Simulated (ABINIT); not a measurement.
# K2S (Fm-3m): a self-consistent loop beyond G0W0, cycle by cycle, part 2 of 3

Aim: iterate the self-energy on K2S (Fm-3m) and follow the gap from cycle to cycle.

ABINIT 10.8.3; PBE and many-body steps on it, plane waves. Known limits of the many-body steps: not at the basis limit; coarse k mesh.

So far. Step 4 (G0W0): The gap on the mesh goes from 2.40 eV to 3.62 eV, a correction of +1.23 eV. Step 5 (QSGW, cycle 1): Against G0W0 in ABINIT (2×2×2 mesh, 53 bands, screening to 87.1 eV, Godby-Needs plasmon pole), the gap moves by +0.285 eV.

## 6. Screening, 2×2×2 mesh, 53 bands, screening to 87.1 eV

This step: RPA screening on PBE, plane waves, norm-conserving pseudopotentials.

run.abi

```
acell 3*1.0 Angstrom
rprim 
  -0.000000000000 3.695500000000 3.695500000000
  3.695500000000 -0.000000000000 3.695500000000
  3.695500000000 3.695500000000 -0.000000000000
ntypat 2
znucl 19 16
natom 3
typat 1 1 2
xred 
  0.250000000000 0.250000000000 0.250000000000
  0.750000000000 0.750000000000 0.750000000000
  0.000000000000 0.000000000000 0.000000000000
pp_dirpath "pseudos"
pseudos "K.upf, S.upf"
ecut 33
ngkpt 2 2 2
nshiftk 1
shiftk 0 0 0
kptopt 1
chksymbreak 0
istwfk *1
occopt 1
irdwfk 1
optdriver 3
nband 53
ecuteps 3.2
inclvkb 2
awtr 1
symchi 1
gwcalctyp 28
mbpt_sciss 1.563 eV
nqptdm 1
qptdm 
  0 0 0
indata_prefix "in"
outdata_prefix "out"
tmpdata_prefix "tmp"
```

Launch:

```sh
> OMP_NUM_THREADS=1 mpirun -n 4 abinit run.abi > log
```

Log:

```text
.Version 10.8.3 of ABINIT. v10.8.2 released Aug 2026.

 Symmetries : space group Fm -3 m (#225); Bravais cF (face-center cubic)
[... echo of the input left out ...]
== DATASET  1 ==================================================================
-   mpi_nproc: 4, omp_nthreads: 1 (-1 if OMP is not activated)

--- !DatasetInfo
iteration_state: {dtset: 1, }
dimensions: {natom: 3, nkpt: 3, mband: 53, nsppol: 1, nspinor: 1, nspden: 1, mpw: 6218, }
cutoff_energies: {ecut:  33.0, pawecutdg:  -1.0, }
electrons: {nelect:   2.40000000E+01, charge:   0.00000000E+00, occopt:   1.00000000E+00, tsmear:   1.00000000E-02, }

 SCREENING: Calculation of the susceptibility and dielectric matrices

 Based on a program developped by R.W. Godby, V. Olevano, G. Onida, and L. Reining.
 Incorporated in ABINIT by V. Olevano, G.-M. Rignanese, and M. Torrent.
.Using double precision arithmetic ; gwpc =  8

[... cell and pseudopotentials left out ...]
--------------------------------------------------------------------------------

 ==== K-mesh for the wavefunctions ====
 Number of points in the irreducible wedge :     3
[... list of points left out ...]
 Together with 48 symmetry operations and time-reversal symmetry
 yields     8 points in the full Brillouin Zone.

 ==== Q-mesh for the screening function ====
 Number of points in the irreducible wedge :     3
[... list of points left out ...]
 Together with 48 symmetry operations and time-reversal symmetry
 yields     8 points in the full Brillouin Zone.

 setmesh: FFT mesh size selected  =    36x   36x   36
          total number of points  =        46656

 vcoul_init : cutoff-mode = AUXILIARY_FUNCTION
 q-points for optical limit:   1
     1)      0.000010    0.000020    0.000030

 Dielectric matrix will be calculated only for some
 selected q points provided by the user through the input variables
 nqptdm and qptdm

- screening: taking advantage of time-reversal symmetry
- Maximum band index for partially occupied states nbvw = 12
- Remaining bands to be divided among processors   nbcw = 41
- Number of bands treated by each node ~10

 rdqps: reading QP wavefunctions of the previous step
        looking for file in_QPS
 file not found, 1st iteration initialized with KS eigenelements

 screening : performing a first self-consistency
 update of the energies in W by a scissor operator
 applying a scissor operator of [eV] :   1.563

 Number of electrons calculated from density =   24.0000; Expected =   24.0000
 average of density, n =  0.035234
 r_s =    1.8923
 omega_plasma =   18.1067 [eV]

 calculating chi0 at frequencies [eV] :
  1    0.000000E+00    0.000000E+00
  2    0.000000E+00    1.810665E+01

--------------------------------------------------------------------------------
  q-point number  1        q = ( 0.000000, 0.000000, 0.000000) [r.l.u.]
--------------------------------------------------------------------------------
[... chi0 elements left out ...]
 For q-point:  0.000010 0.000020 0.000030
  dielectric constant =   2.9336
  dielectric constant without local fields =   3.4887

  Average fulfillment of the sum rule on Im[epsilon] for q-point    1 :     53.02  [%]
[... wings left out ...]
== END DATASET(S) ==============================================================
================================================================================

 -outvars: echo values of variables after computation  --------
           etotal      0.0000000000E+00
            nband          53
             nkpt           3
          spgroup         225
 [... the other variables as echoed above ...]

 Calculation completed.
```

Wall time 6 s (4 MPI ranks of Arm Neoverse N1, shared host); peak memory 0.37 GiB.

This step gave:

- ε∞ with local fields, on this mesh, along the program's q direction: 2.934
- the same without local fields: 3.489
- plasma frequency: 18.11 eV
- plane waves in the screening matrix: 169

This screening uses the functional's bands under a rigid shift, the mean opening of the cycle before.

## 7. Screening, 2×2×2 mesh, 53 bands, screening to 87.1 eV

This step: RPA screening on PBE from quasiparticle energies and orbitals, plane waves, norm-conserving pseudopotentials.

Changes to run.abi since step 6:

```diff
@@ -30,7 +30,8 @@
 symchi 1
+irdqps 1
 gwcalctyp 28
-mbpt_sciss 1.563 eV
-nqptdm 1
+nqptdm 2
 qptdm 
-  0 0 0
+  0.5000000000 0.0000000000 0.0000000000
+  0.5000000000 0.5000000000 0.0000000000
 indata_prefix "in"
```

mrgscr.stdin

```
2
merged
q0_SCR
out_SCR
1
```

Launch:

```sh
> OMP_NUM_THREADS=1 mpirun -n 4 abinit run.abi > log; mrgscr < mrgscr.stdin
```

Log:

```text
.Version 10.8.3 of ABINIT. v10.8.2 released Aug 2026.

 Symmetries : space group Fm -3 m (#225); Bravais cF (face-center cubic)
[... echo of the input left out ...]
== DATASET  1 ==================================================================
-   mpi_nproc: 4, omp_nthreads: 1 (-1 if OMP is not activated)

--- !DatasetInfo
iteration_state: {dtset: 1, }
dimensions: {natom: 3, nkpt: 3, mband: 53, nsppol: 1, nspinor: 1, nspden: 1, mpw: 6218, }
cutoff_energies: {ecut:  33.0, pawecutdg:  -1.0, }
[...]
q-point number  2        q = ( 0.500000, 0.500000, 0.000000) [r.l.u.]
--------------------------------------------------------------------------------
[... chi0 elements left out ...]
  Average fulfillment of the sum rule on Im[epsilon] for q-point    3 :     61.22  [%]

== END DATASET(S) ==============================================================
================================================================================

 -outvars: echo values of variables after computation  --------
           etotal      0.0000000000E+00
            nband          53
             nkpt           3
          spgroup         225
 [... the other variables as echoed above ...]

 Calculation completed.
```

Run time: 4.9 s. Hardware: 4 MPI ranks; peak memory 0.33 GiB; 19 s of CPU time.

This step gave:

```yaml
plasma_frequency: 18.11 eV
plane_waves_in_the_screening_matrix: 169
```

This screening reads the quasiparticle levels of the cycle before.

## 8. QSGW, cycle 2

The corrected levels of the last cycle go back in.

This step: QSGW on PBE, plane waves, norm-conserving pseudopotentials.

Changes to run.abi since step 7:

```diff
@@ -24,14 +24,20 @@
 irdwfk 1
-optdriver 3
+optdriver 4
 nband 53
-ecuteps 3.2
-inclvkb 2
-awtr 1
-symchi 1
-irdqps 1
 gwcalctyp 28
-nqptdm 2
-qptdm 
+ecutsigx 33
+symsigma 0
+nkptgw 3
+kptgw 
+  0.0000000000 0.0000000000 0.0000000000
   0.5000000000 0.0000000000 0.0000000000
   0.5000000000 0.5000000000 0.0000000000
+bdgw 
+  10 18
+  10 18
+  10 18
+ecuteps 3.2
+irdscr 1
+ppmodel 1
+irdqps 1
 indata_prefix "in"
```

Launch:

```sh
> OMP_NUM_THREADS=1 mpirun -n 4 abinit run.abi > log
```

Log:

```text
.Version 10.8.3 of ABINIT. v10.8.2 released Aug 2026.

 Symmetries : space group Fm -3 m (#225); Bravais cF (face-center cubic)
[... echo of the input left out ...]
== DATASET  1 ==================================================================
-   mpi_nproc: 4, omp_nthreads: 1 (-1 if OMP is not activated)

--- !DatasetInfo
iteration_state: {dtset: 1, }
dimensions: {natom: 3, nkpt: 3, mband: 53, nsppol: 1, nspinor: 1, nspden: 1, mpw: 6218, }
cutoff_energies: {ecut:  33.0, pawecutdg:  -1.0, }
[...]
Convergence of QP corrections
 >>>>> For spin  1 <<<<<
.  kptgw no:  1; Maximum DeltaE = (   0.000   0.000) for band index:  3
.  kptgw no:  2; Maximum DeltaE = (  -0.280  -0.000) for band index:  3
.  kptgw no:  3; Maximum DeltaE = (  -0.287  -0.000) for band index:  3

== END DATASET(S) ==============================================================
================================================================================

 -outvars: echo values of variables after computation  --------
           etotal      0.0000000000E+00
            nband          53
             nkpt           3
          spgroup         225
 [... the other variables as echoed above ...]

 Calculation completed.
```

It took 13 s on 4 MPI ranks; peak memory 1 GiB; 53 s of CPU time.

Numbers from this step:

- quasiparticle gap on the points computed: 4.308 eV
- gap of the density functional on the mesh: 2.395 eV
- k of the valence top: 0.5, 0.5, 0
- k of the conduction bottom: 0, 0, 0
- least direct quasiparticle gap on the computed points: 4.494 eV

Against the cycle before, the gap moves by +0.398 eV.

## 9. Screening, 2×2×2 mesh, 53 bands, screening to 87.1 eV

This step: RPA screening on PBE, plane waves, norm-conserving pseudopotentials.

Changes to run.abi since step 8:

```diff
@@ -24,20 +24,13 @@
 irdwfk 1
-optdriver 4
+optdriver 3
 nband 53
+ecuteps 3.2
+inclvkb 2
+awtr 1
+symchi 1
 gwcalctyp 28
-ecutsigx 33
-symsigma 0
-nkptgw 3
-kptgw 
-  0.0000000000 0.0000000000 0.0000000000
-  0.5000000000 0.0000000000 0.0000000000
-  0.5000000000 0.5000000000 0.0000000000
-bdgw 
-  10 18
-  10 18
-  10 18
-ecuteps 3.2
-irdscr 1
-ppmodel 1
-irdqps 1
+mbpt_sciss 1.980 eV
+nqptdm 1
+qptdm 
+  0 0 0
 indata_prefix "in"
```

Log:

```text
.Version 10.8.3 of ABINIT. v10.8.2 released Aug 2026.

 Symmetries : space group Fm -3 m (#225); Bravais cF (face-center cubic)
[... echo of the input left out ...]
== DATASET  1 ==================================================================
-   mpi_nproc: 4, omp_nthreads: 1 (-1 if OMP is not activated)

--- !DatasetInfo
iteration_state: {dtset: 1, }
dimensions: {natom: 3, nkpt: 3, mband: 53, nsppol: 1, nspinor: 1, nspden: 1, mpw: 6218, }
cutoff_energies: {ecut:  33.0, pawecutdg:  -1.0, }
[...]
[... chi0 elements left out ...]
 For q-point:  0.000010 0.000020 0.000030
  dielectric constant =   2.8321
  dielectric constant without local fields =   3.3474

  Average fulfillment of the sum rule on Im[epsilon] for q-point    1 :     54.02  [%]
[... wings left out ...]
== END DATASET(S) ==============================================================
================================================================================

 -outvars: echo values of variables after computation  --------
           etotal      0.0000000000E+00
            nband          53
             nkpt           3
          spgroup         225
 [... the other variables as echoed above ...]

 Calculation completed.
```

It took 6 s on 4 MPI ranks; peak memory 0.35 GiB; 24 s of CPU time.

Numbers from this step:

```yaml
eps_infinity_with_local_fields_on_this_mesh_along_the_program_s_q_direction: 2.832
the_same_without_local_fields: 3.347
plasma_frequency: 18.11 eV
plane_waves_in_the_screening_matrix: 169
```

This screening uses the functional's bands under a rigid shift, the mean opening of the cycle before.

## 10. Screening, 2×2×2 mesh, 53 bands, screening to 87.1 eV

This step: RPA screening on PBE from quasiparticle energies and orbitals, plane waves, norm-conserving pseudopotentials.

Changes to run.abi since step 9:

```diff
@@ -30,7 +30,8 @@
 symchi 1
+irdqps 1
 gwcalctyp 28
-mbpt_sciss 1.980 eV
-nqptdm 1
+nqptdm 2
 qptdm 
-  0 0 0
+  0.5000000000 0.0000000000 0.0000000000
+  0.5000000000 0.5000000000 0.0000000000
 indata_prefix "in"
```

mrgscr.stdin is that of step 7.

Launch:

```sh
> OMP_NUM_THREADS=1 mpirun -n 4 abinit run.abi > log; mrgscr < mrgscr.stdin
```

Log:

```text
.Version 10.8.3 of ABINIT. v10.8.2 released Aug 2026.

 Symmetries : space group Fm -3 m (#225); Bravais cF (face-center cubic)
[... echo of the input left out ...]
== DATASET  1 ==================================================================
-   mpi_nproc: 4, omp_nthreads: 1 (-1 if OMP is not activated)

--- !DatasetInfo
iteration_state: {dtset: 1, }
dimensions: {natom: 3, nkpt: 3, mband: 53, nsppol: 1, nspinor: 1, nspden: 1, mpw: 6218, }
cutoff_energies: {ecut:  33.0, pawecutdg:  -1.0, }
[...]
q-point number  2        q = ( 0.500000, 0.500000, 0.000000) [r.l.u.]
--------------------------------------------------------------------------------
[... chi0 elements left out ...]
  Average fulfillment of the sum rule on Im[epsilon] for q-point    3 :     61.42  [%]

== END DATASET(S) ==============================================================
================================================================================

 -outvars: echo values of variables after computation  --------
           etotal      0.0000000000E+00
            nband          53
             nkpt           3
          spgroup         225
 [... the other variables as echoed above ...]

 Calculation completed.
```

It took 4.9 s on 4 MPI ranks; peak memory 0.33 GiB; 19 s of CPU time.

This step gave:

| Property | Result |
| --- | --- |
| plasma frequency | 18.11 eV |
| plane waves in the screening matrix | 169 |

This screening reads the quasiparticle levels of the cycle before.

## 11. QSGW, cycle 3

This step: QSGW on PBE, plane waves, norm-conserving pseudopotentials.

Changes to run.abi since step 10:

```diff
@@ -24,14 +24,20 @@
 irdwfk 1
-optdriver 3
+optdriver 4
 nband 53
-ecuteps 3.2
-inclvkb 2
-awtr 1
-symchi 1
-irdqps 1
 gwcalctyp 28
-nqptdm 2
-qptdm 
+ecutsigx 33
+symsigma 0
+nkptgw 3
+kptgw 
+  0.0000000000 0.0000000000 0.0000000000
   0.5000000000 0.0000000000 0.0000000000
   0.5000000000 0.5000000000 0.0000000000
+bdgw 
+  10 18
+  10 18
+  10 18
+ecuteps 3.2
+irdscr 1
+ppmodel 1
+irdqps 1
 indata_prefix "in"
```

Launch:

```sh
> OMP_NUM_THREADS=1 mpirun -n 4 abinit run.abi > log
```

Log:

```text
.Version 10.8.3 of ABINIT. v10.8.2 released Aug 2026.

 Symmetries : space group Fm -3 m (#225); Bravais cF (face-center cubic)
[... echo of the input left out ...]
== DATASET  1 ==================================================================
-   mpi_nproc: 4, omp_nthreads: 1 (-1 if OMP is not activated)

--- !DatasetInfo
iteration_state: {dtset: 1, }
dimensions: {natom: 3, nkpt: 3, mband: 53, nsppol: 1, nspinor: 1, nspden: 1, mpw: 6218, }
cutoff_energies: {ecut:  33.0, pawecutdg:  -1.0, }
[...]
Convergence of QP corrections
 >>>>> For spin  1 <<<<<
.  kptgw no:  1; Maximum DeltaE = (   0.000   0.000) for band index:  3
.  kptgw no:  2; Maximum DeltaE = (   0.091  -0.000) for band index:  2
.  kptgw no:  3; Maximum DeltaE = (   0.047   0.000) for band index:  6

== END DATASET(S) ==============================================================
================================================================================

 -outvars: echo values of variables after computation  --------
           etotal      0.0000000000E+00
            nband          53
             nkpt           3
          spgroup         225
 [... the other variables as echoed above ...]

 Calculation completed.
```

Wall time 14 s (4 MPI ranks); peak memory 1 GiB.

Numbers from this step:

- quasiparticle gap on the points computed: 4.273 eV
- gap of the density functional on the mesh: 2.395 eV
- k of the valence top: 0.5, 0.5, 0
- k of the conduction bottom: 0, 0, 0
- least direct quasiparticle gap on the computed points: 4.457 eV

Against the cycle before, the gap moves by −0.035 eV.

(Continued in part 3 of 3.)

[Paths, hosts, dates, memory and timing lines, banners, echoed tables and standing remarks are left out of the program output.]

[Logs are printed without paths, hosts, clocks, repeated set-up lines and the standing remarks that a program may print on its own settings, such as how far it seeks lower states.]

[Runs of the session that timed out or met a known fault of the program may be left out.]

[Hosts, paths, dates, database ids (printed as entryN), source tags and the programs' standing remarks are cut or masked in the printed files.]

[G0W0 gaps are taken among the corrected bands and points alone; a level outside them can change the order at an edge.]

[Where the unnamed code stands beside ABINIT at settings called matched, ABINIT's density can come from a denser mesh and the files from another edition; pairs whose starting gaps differed by over 0.03 eV were left out, so agreement reads better than it is.]
